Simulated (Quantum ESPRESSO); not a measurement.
Records of electronic-structure calculations.

**Pd (Palladium): phonons by linear response**

Symmetry: Fm-3m, No. 225, cubic system. The conventional cell has a = 3.845 Å, b = 3.845 Å, c = 3.845 Å, α = 90.00°, β = 90.00°, γ = 90.00°. Pd has 12 Pd at 2.72 Å nearest.

```xyz
1
Lattice="0.0000 1.9223 1.9223 1.9223 0.0000 1.9223 1.9223 1.9223 0.0000" Properties=species:S:1:pos:R:3 pbc="T T T"
Pd    0.0000    0.0000    0.0000
```

```
method                                                             : DFT LDA, scalar-relativistic, plane waves, GBRV ultrasoft pseudopotentials
program                                                            : Quantum ESPRESSO 7.5
settings of one run                                                : cutoff 40 Ry, 16×16×16 k-mesh, Marzari-Vanderbilt occupations, smearing width 0.02 Ry, response threshold 1.00e-18, 4×4×4 q-mesh
notes                                                              : In a metal the frequencies hang on the k mesh and the smearing, most of all near Kohn anomalies.
space group after relaxation                                       : Fm-3m
volume per atom                                                    : 14.2 Å³
q mesh                                                             : 4×4×4
lowest mode on the q mesh (acoustic ones at the zone centre apart) : 72.6 cm⁻¹
zero-point energy per atom                                         : 29.1 meV
heat capacity at 300 K                                             : 23.7 J/(mol atoms K)
vibrational entropy at 300 K                                       : 34.2 J/(mol atoms K)
imaginary modes on the q mesh                                      : none
```

Pd (Palladium) is dynamically stable on the 4×4×4 mesh; its spectrum reaches 247 cm⁻¹. These are harmonic frequencies at zero temperature: anharmonic shifts and linewidths and thermal expansion are left out.

Wall times in the study that this comes from, which may hold more runs than are used here (Pd, 1 atom), on shared hosts:

| program | run | level | k-mesh | cutoff | q-mesh | hardware | runs | wall time |
| --- | --- | --- | --- | --- | --- | --- | --- | --- |
| Quantum ESPRESSO's pw.x | SCF | LDA, spin-polarised | 8×8×8 | 40 Ry | – | 4 MPI ranks of Arm Neoverse V1 | 1 | 2.9 s |
| Quantum ESPRESSO's pw.x | cell relaxation | LDA | 16×16×16 | 48 Ry | – | 4 MPI ranks of Arm Neoverse V1 | 1 | 16 s |
| Quantum ESPRESSO's pw.x | SCF | LDA | 16×16×16 | 40 Ry | – | 4 MPI ranks of Arm Neoverse V1 | 1 | 4.1 s |
| Quantum ESPRESSO's ph.x | phonons by linear response | LDA | 16×16×16 | 40 Ry | 4×4×4 | 4 MPI ranks of Arm Neoverse V1 | 1 | 27 min |
| Quantum ESPRESSO's q2r.x | real-space force constants | LDA | 16×16×16 | 40 Ry | 4×4×4 | 1 thread of Arm Neoverse V1 | 1 | 0.47 s |
| Quantum ESPRESSO's matdyn.x | phonon dispersion | LDA | 16×16×16 | 40 Ry | 4×4×4 | 1 thread of Arm Neoverse V1 | 2 | 0.46 to 0.47 s each |
| Quantum ESPRESSO's matdyn.x | phonon density of states | LDA | 16×16×16 | 40 Ry | 4×4×4 | 1 thread of Arm Neoverse V1 | 1 | 4.4 s |

Each time is that of one step. Some steps read the files of earlier runs, which need not all be listed here.

[Host names and launcher messages were left out of these logs when they were recorded.]

[Logs are printed without paths, hosts, clocks, repeated set-up lines and the standing remarks that a program may print on its own settings, such as how far it seeks lower states.]

[Hosts, paths, dates, database ids (printed as entryN), source tags and the programs' standing remarks are cut or masked in the printed files.]
